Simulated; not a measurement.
# V_O (site 1) (+1) in a 56-atom cell of K2MoO4 (C2/m), part 2 of 2

How does the lattice of K2MoO4 (C2/m) respond to V_O (site 1) at charge +1, and which states lie at the filling edge? The model is a cell of 56 host atoms with 1 O taken out.

Plane-wave PAW DFT, r2SCAN; relaxation and single points of a defect supercell at fixed charge in a uniform background.

So far: The starting structure; Geometry, r2SCAN.

## 3. Single point on the relaxed structure

Level of this step: plane-wave PAW DFT, r2SCAN; single point of a charged defect supercell on the structure relaxed with r2SCAN.

This run also reports how far each state near the gap is spread, and the spin density at the nuclei.

qp1_M1.point/input.yaml reads:

```yaml
crystal:
  checkpoint: "../qp1_M1.relax_smeared.run"
  host: checkpoint
total_charge: 1
basis:
  ecutwfc: 500
  xc_grid: 2
hamiltonian:
  xc: r2scan
kpoints:
  mp_grid: { grid: [1, 1, 1] }
magnetization:
  spin_polarized: true
  initial_magnetization: 1
  spin_locking: { lock_magnetization: hard }
scf:
  occupations: { method: fermi_dirac, width: 0.01 }
  max_iter: 100
output:
  forces: true
  eigenvalues: true
  charged_corrections:
    epsilon: [2.71, 2.75, 2.72]
    static_epsilon: [[6.43, 0.0, -0.24], [0.0, 13.84, 0.0], [-0.24, 0.0, 5.46]]
    defect_position: [0.346982, 0.727649, 0.414565]
  eigenstates: { localisation: true }
  populations: true
  efg: {}
  band_densities: [{ bands: [v1, v1] }, { bands: [c1, c1] }]
  write_density: true
  write_potential: true
  volumetric_format: npy
checkpoint:
  read: "../qp1_M1.relax_smeared.run"
  write: "../qp1_M1.point.run"
  compress: false
  write_wavefunctions: false
  write_every: 100000
```

The run is started by

```bash
$ dft run input.yaml --threads 4 --pin off --max-ram 7536MiB --backend cpu --events-out ev --progress --plain --runs-dir out
```

Numbers of over 12 decimals in the logs are rounded to 6 here.

The program printed:

```text
[...]
crystal.checkpoint: the structure is that of <dir>, a `relax` run, at its step 9: its result, under r2scan at a charge of 1 e; 55 atoms read, 0 with a starting moment; crystal.structure_sha256 for this input is
Mo: output.efg is read without spin–orbit coupling, which moves field gradients at and beside such atoms by some per cent and up to a factor of two; PAW files take it under magnetization.noncollinear and magnetization.spin_orbit
[...]
Crystal: 55 atoms, lattice volume = 1012.676 Å³
Basis set: ecut = 500 eV, 25695 PW (Γ), exchange–correlation on 144×180×216 points (8 copies of the dense FFT grid, shifted against one another)
Bands: 276, of which v1, the nominal top of the filled ones, is band 221 counted from 1 (220 counted from 0)
Symmetry: 1 space group operations
[...]
k-points: 1
[...]
Stability of the state it starts from, as read at its close in the collinear treatment: not read, because the mixer in use, unlike msr1, does not test its closes by its own steps (another_mixer); its run was given moments
Starting moments: Σ|m| = 1 μB on 55 of 55 sites; this step starts from the density that it was given
[...]
SCF iter   1: F=—  HF=-82094.458010 eV  |F-HF|=—  |Δ(HF+E_count)|=         —  Δρ=3.51e-7 (↑3.32e-7 ↓3.51e-7)  dr2=5.75e-9  dr2_τ=6.75e-11  dr2_m=4.38e-11  M=1.000 μB ∫|m|=1.134 μB  β_m=1.20  ethr=4.11e-12  ⟨swp⟩=3.0  Hψ=1371  notcnv=0
[...]
SCF iter   2: F=-82094.458010 eV  HF=-82094.458010 eV  |F-HF|=5.68e-10  |Δ(HF+E_count)|=  8.73e-11  Δρ=1.90e-7 (↑1.90e-7 ↓1.87e-7)  dr2=1.27e-9  dr2_τ=4.51e-11  dr2_m=3.13e-12  M=1.000 μB ∫|m|=1.134 μB  ethr=1.30e-12  ⟨swp⟩=6.0  Hψ=2423  notcnv=0
SCF 1 converged in 2 iterations: F = -82094.458010 eV  dr2 = 1.27e-9
[...]
this state was not tested for a lower state beside it, because the mixer in use, unlike msr1, does not test its closes by its own steps (another_mixer; see scf.mixing.algorithm and scf.lower_state_search)
SCF converged after 2 iterations
Magnetization: 1.0000 μB (221.0000 up, 220.0000 down)
Absolute magnetization: 1.1366 μB (∫|ρ↑−ρ↓|, with the PAW one-centre terms)
[...]
Per-site moments (μB) at R_I (Å): [(0.000526874, 1.087240), (1.5617259331417387e-5, 1.118490), (5.55884005199653e-5, 1.126107), [... 52 left out ...]
Free energy (F): -82094.458010 eV
[...]
Internal energy: -82094.458010 eV  (E = F + TS)
E sigma→0 (E₀):  -82094.458010 eV
Fermi energy:    4.939418 (↑ 5.229646, ↓ 4.478951) eV
[...]
--- Forces (eV/Å), atoms counted from 1 ---
  atom   1  K     -0.00029853     0.00044408    -0.00144827
  atom   2  K      0.00036027     0.00008060     0.00034746
  [... 2 atoms left out ...]
  atom   5  K     -0.00113975     0.00026626    -0.00047855
  [... 3 atoms left out ...]
  atom   9  K      0.00003106    -0.00122563    -0.00088552
  [... 13 atoms left out ...]
  atom  23  Mo    -0.00539352     0.00186973    -0.00249336
  [... 1 atom left out ...]
  atom  25  O      0.00164671    -0.00125695     0.00208256
  [... 6 atoms left out ...]
  atom  32  O     -0.00091276    -0.00034557    -0.00008878
  [... 2 atoms left out ...]
  atom  35  O      0.00118140    -0.00305987     0.00257252
  [... 1 atom left out ...]
  atom  37  O     -0.00026787     0.00165859     0.00080020
  [... 4 atoms left out ...]
  atom  42  O      0.00419139     0.00088588     0.00122694
  [... 11 atoms left out ...]
  atom  54  O      0.00004316     0.00100290    -0.00008404
  [... 1 atom left out ...]
  max |Σ_I F_I| component: 1.18e-3 eV/Å
--- PAW observables at the nuclei: V_zz in 10²¹ V/m², potentials from the cell's mean, atoms counted from 1 ---
  atom   1  K  V_zz =    +2.110655   η = 0.9952   by run symmetry: allowed
            electrostatic potential = -2064.697755 V   contact ρ = 34722.785846 e/Å³   contact ρ_s (e/Å³): all electrons +0.024659, valence +0.024403
  [... 6 lines on atoms farther from the defect left out ...]
  atom   5  K  V_zz =    -2.290769   η = 0.8313   by run symmetry: allowed
[...]
atom   9  K  V_zz =    +2.435392   η = 0.6384   by run symmetry: allowed
[...]
atom  23  Mo V_zz =   +21.757337   η = 0.1148   by run symmetry: allowed
[...]
atom  25  O  V_zz =    +1.096075   η = 0.7231   by run symmetry: allowed
[...]
atom  32  O  V_zz =    +1.612646   η = 0.9787   by run symmetry: allowed
[...]
atom  35  O  V_zz =    +6.136018   η = 0.4985   by run symmetry: allowed
[...]
atom  37  O  V_zz =    +1.364656   η = 0.5983   by run symmetry: allowed
[...]
atom  42  O  V_zz =    +5.790489   η = 0.4026   by run symmetry: allowed
[...]
atom  54  O  V_zz =    +6.095506   η = 0.4298   by run symmetry: allowed
[...]
--- Charged-cell corrections in eV (Makov–Payne, q = +1.000 e, ε = [2.710, 2.750, 2.720] of the electrons, [[6.430, 0.000, -0.240], [0.000, 13.840, 0.000], [-0.240, 0.000, 5.460]] with the ions) ---
[...]
F Makov-Payne    = n/a  (the rows are of the electrons' constant alone; dft place-levels tells what screens the charge)
[...]
--- Band table (eV) ---
[...]
--- Löwdin populations: 55 sites ---
  site symbol       q [e]    m [muB]
     0      K      8.1724     0.0079
     1      K      8.1727     0.0001
  [... 2 atoms left out ...]
     4      K      8.1788     0.0084
  [... 3 atoms left out ...]
     8      K      8.1792     0.0135
  [... 13 atoms left out ...]
    22     Mo     12.5931     0.8761
  [... 1 atom left out ...]
    24      O      6.7531     0.0130
  [... 6 atoms left out ...]
    31      O      6.7537     0.0020
  [... 2 atoms left out ...]
    34      O      6.6318     0.0059
  [... 1 atom left out ...]
    36      O      6.7520     0.0043
  [... 4 atoms left out ...]
    41      O      6.6323     0.0088
  [... 11 atoms left out ...]
    53      O      6.6419    -0.0043
  [... 1 atom left out ...]
  spilling = 0.005694 (of n_electrons = 441.000000)
--- Band densities, each state counted as filled ---
  window                                       electrons  max residual (eV)  cut levels
  bands: [v1, v1]                    1.000000 + 1.000000             1.6e-5           0
  bands: [c1, c1]                    1.000000 + 1.000000             1.5e-5           0
```

Run time: 20 s. Hardware: 4 threads of Intel Xeon Platinum 8488C (Sapphire Rapids), shared host; peak memory 2.6 GiB.

From eigenstates.tsv, first k-point; energies on the run's zero. The participation number counts the atoms that a state is spread over, of 55; bands count from 0.

```tsv
spin	band	energy (eV)	occupation	participation	largest share on	share
down	214	2.915	1.00	12.9	O43	0.14
down	215	2.920	1.00	13.3	O38	0.16
down	216	2.958	1.00	16.5	O36	0.12
down	217	2.987	1.00	14.2	O52	0.15
down	218	3.002	1.00	13.1	O50	0.15
down	219	3.028	1.00	11.4	O55	0.20
down	220	5.929	0.00	2.2	Mo23	0.66
down	221	6.850	0.00	2.4	Mo23	0.61
down	222	6.966	0.00	2.4	Mo23	0.61
down	223	8.004	0.00	11.4	Mo22	0.25
down	224	8.100	0.00	9.0	Mo22	0.25
up	215	2.919	1.00	13.2	O38	0.16
up	216	2.955	1.00	16.3	O36	0.12
up	217	2.986	1.00	14.5	O52	0.15
up	218	3.001	1.00	12.9	O50	0.15
up	219	3.027	1.00	11.2	O55	0.20
up	220	3.950	1.00	2.5	Mo23	0.62
up	221	6.509	0.00	2.5	Mo23	0.58
up	222	6.644	0.00	2.5	Mo23	0.58
up	223	7.997	0.00	10.8	Mo22	0.26
up	224	8.095	0.00	9.8	Mo22	0.22
up	225	8.156	0.00	9.8	Mo22	0.25
```

Under r2SCAN at the zone centre alone, the highest filled state is spin up, spread over 2 of 55 atoms, and the lowest empty one, 1.98 eV above it, is spin down, spread over 2 of 55 atoms.

Valence electrons by atom (Löwdin), nearest atoms first, with the excess over far atoms of the same element, which can also hold differences between inequivalent host sites (the log counts sites from 0):

```tsv
atom	distance from the centre (Å)	electrons	excess
Mo23	1.80	12.593	0.251
O54	2.69	6.642	-0.103
O42	2.84	6.632	-0.112
O25	2.85	6.753	0.009
O35	2.87	6.632	-0.113
K1	2.97	8.172	0.002
K9	2.98	8.179	0.009
O32	3.02	6.754	0.009
```

The largest moments in the atoms' spheres: Mo23 0.26, O54 -0.02, O25 0.01, O35 -0.01, O42 -0.01, O37 0.00 μB.

Isotropic hyperfine couplings from the contact spin densities (Fermi contact term with core polarisation, no dipolar part), the largest:

```tsv
atom	isotope	distance from the centre (Å)	contact spin density (e/Å³)	A (MHz)
Mo23	95Mo	1.80	19.2	-832.3
O25	17O	2.85	0.123	-11.0
O37	17O	3.05	0.0577	-5.2
O35	17O	2.87	0.0357	-3.2
O42	17O	2.84	0.0326	-2.9
K14	39K	3.16	0.0916	2.8
K9	39K	2.98	0.0847	2.6
O54	17O	2.69	0.0259	-2.3
O32	17O	3.02	0.0247	-2.2
K5	39K	3.14	0.0601	1.9
```

Spin density in the ac plane at fractional y = 0.728, through the centre, with atoms of Mo and O within 0.45 Å of it.

Ten even steps from '0' (-0.02 e/Å³) to '9' (0.29 e/Å³), each cell a mean:
```
000000000000000000000000000
000000000000000000000000000
000000000000000000000000000
000000000000000000000000000
000000000000000000000000000
000000000000000000000000000
000000000000000000000000000
000000000000000000000000000
000000000000000000000000000
000000000000000000000000000
000000000000000010000000000
000000000111022242100000000
000000001134445694100000000
000000001248945311000000000
000000001124411100000000000
000000000111111000100000000
000000000000000000000000000
000000000000000000000000000
000000000000000000000000000
000000000000000000000000000
000000000000000000000000000
000000000000000000000000000
000000000000000000000000000
000000000000000000000000000
```
Columns run along a (9.6 Å), rows up along c (13.7 Å). Atoms in or near the plane, at fractional coordinates: Mo at (0.53, 0.47), Mo at (0.52, 0.97), O at (0.35, 0.91), O at (0.15, 0.08), O at (0.16, 0.57), O at (0.63, 0.36), O at (0.63, 0.86), O at (0.87, 0.14), O at (0.88, 0.64).

Valence density in the ac plane at fractional y = 0.728, through the centre, with atoms of Mo and O within 0.45 Å of it. It is the smooth field of the valence electrons, not physical close to the nuclei.

Ten steps, logarithmic in the rise over the least value, from '0' (0.0 e/Å³) to '9' (6.0 e/Å³), each cell a mean:
```
531000135665899963100013577
321000258997799865421002355
111111258986556789752000111
124442124543224699852000000
145653101111012466531000000
134442100122100112110001110
111110001233200000000135542
211122111122100000001368974
433566421000000000001368875
765799631000011110000134567
875677521001233321000012478
753333210012477642100013567
532100000124799974200013677
421000000124799875320012455
111100000012456788742001122
134431000001124799852000000
256652000000012466531000000
245542000111000111100001111
112211001122100000101245532
212333211122100001111478864
435787521000000000001368865
766898521000012211000234568
875565310001234432100012478
653221111122567642100012467
```
Columns run along a (9.6 Å), rows up along c (13.7 Å). Atoms in or near the plane, at fractional coordinates: Mo at (0.53, 0.47), Mo at (0.52, 0.97), O at (0.35, 0.91), O at (0.15, 0.08), O at (0.16, 0.57), O at (0.63, 0.36), O at (0.63, 0.86), O at (0.87, 0.14), O at (0.88, 0.64).

Electrostatic potential energy in the ac plane at fractional y = 0.728, through the centre, with atoms of Mo and O within 0.45 Å of it. With pseudopotentials it is smooth inside the atoms' cores, unlike the true potential.

Ten even steps from '0' (-45 eV) to '9' (10 eV), each cell a mean:
```
899999999886100037999999966
999999983115200048999999999
999999984237755532599999999
988789999999999710389999999
986568999999999977899999999
988788999999999999999999999
999999999988999999999999999
999999999999999999999973259
789877999999999999999984357
147512799999999999999999752
026756999999988899999999730
468999999998643468999999853
899999999987200037999999855
999999999997300047999999988
999999999998755522599999999
988889999999999610389999999
875678999999999977899999999
987789999999999999999999999
999999999999999999999999999
999999999999999999999963379
788646999999999999999974477
147424899999999999999998741
037888999999998999999998620
478999999998643478999999854
```
Columns run along a (9.6 Å; values clipped at the 3rd and 97th percentile), rows up along c (13.7 Å). Atoms in or near the plane, at fractional coordinates: Mo at (0.53, 0.47), Mo at (0.52, 0.97), O at (0.35, 0.91), O at (0.15, 0.08), O at (0.16, 0.57), O at (0.63, 0.36), O at (0.63, 0.86), O at (0.87, 0.14), O at (0.88, 0.64).

From the caveats of place-levels on the r2SCAN run of this state at the zone centre alone, each cut to its opening words:

- charge +1 (1 μB): its only k-point is the zone centre, where a defect's energies can be off by tenths of an eV or more
- charge +1 (1 μB): its displacements don't fall off away from the defect: farther atoms stand 0.079 Å off the host's places
- charge +1 (1 μB): flagged: stability check not made

## 4. Summary of results

```json
{
  "charge": "+1",
  "total moment": "1.00 μB, locked in the input",
  "energy gained in the first finished relaxation of this state as set up": "2.15 eV, from the randomly displaced start",
  "largest displacement from the ideal sites": "0.34 Å",
  "atoms nearest to the centre": "Mo 1.80, O 2.69, O 2.84, O 2.85, O 2.87, K 2.97, K 2.98, O 3.02 Å",
  "highest filled state at the first k-point": "spin up, spread over 2 of 55 atoms",
  "lowest empty state at the first k-point": "1.98 eV above it, spin down, spread over 2 of 55 atoms",
  "largest contact hyperfine coupling": "-832 MHz (95Mo, Mo23)"
}
```

**Reading.** At charge +1 the cell relaxes by 2.15 eV from its start (a figure that depends in part on that start) in its first finished relaxation; after the last one (r2SCAN) atoms stand up to 0.34 Å from the ideal sites; at the first k-point the highest filled state is spread over 2 of 55 atoms and the lowest empty one lies 1.98 eV above it. place-levels (r2SCAN) holds charge +1 at 1 μB. The energy fell by 2.149 eV from the randomly displaced start; against the sites as typed, O25 ends farthest off, by 0.34 Å, once the mean shift is taken out. Against a neutral run at the same places, place-levels reads the difference in charge as narrow (0.59 Å where it is widest against the cell, wide from 1.32 Å); the carrier so read can be that of either run. Limits: sampling at the zone centre alone can move energies of charged and open-shell states by tenths of an eV or more in cells of this size; r2SCAN makes the gap too small and tends to spread out bound carriers.

[Logs are printed without paths, hosts, clocks, repeated set-up lines and the standing remarks that a program may print on its own settings, such as how far it seeks lower states.]

[Hosts, paths, dates, database ids (printed as entryN), source tags and the programs' standing remarks are cut or masked in the printed files.]

[A defect's name tells the site on which it was built; relaxed atoms can leave that site.]

[For some hosts the program warned that the k-mesh of the response run may be too coarse for force constants and the static dielectric constant; such warnings are not shown here.]
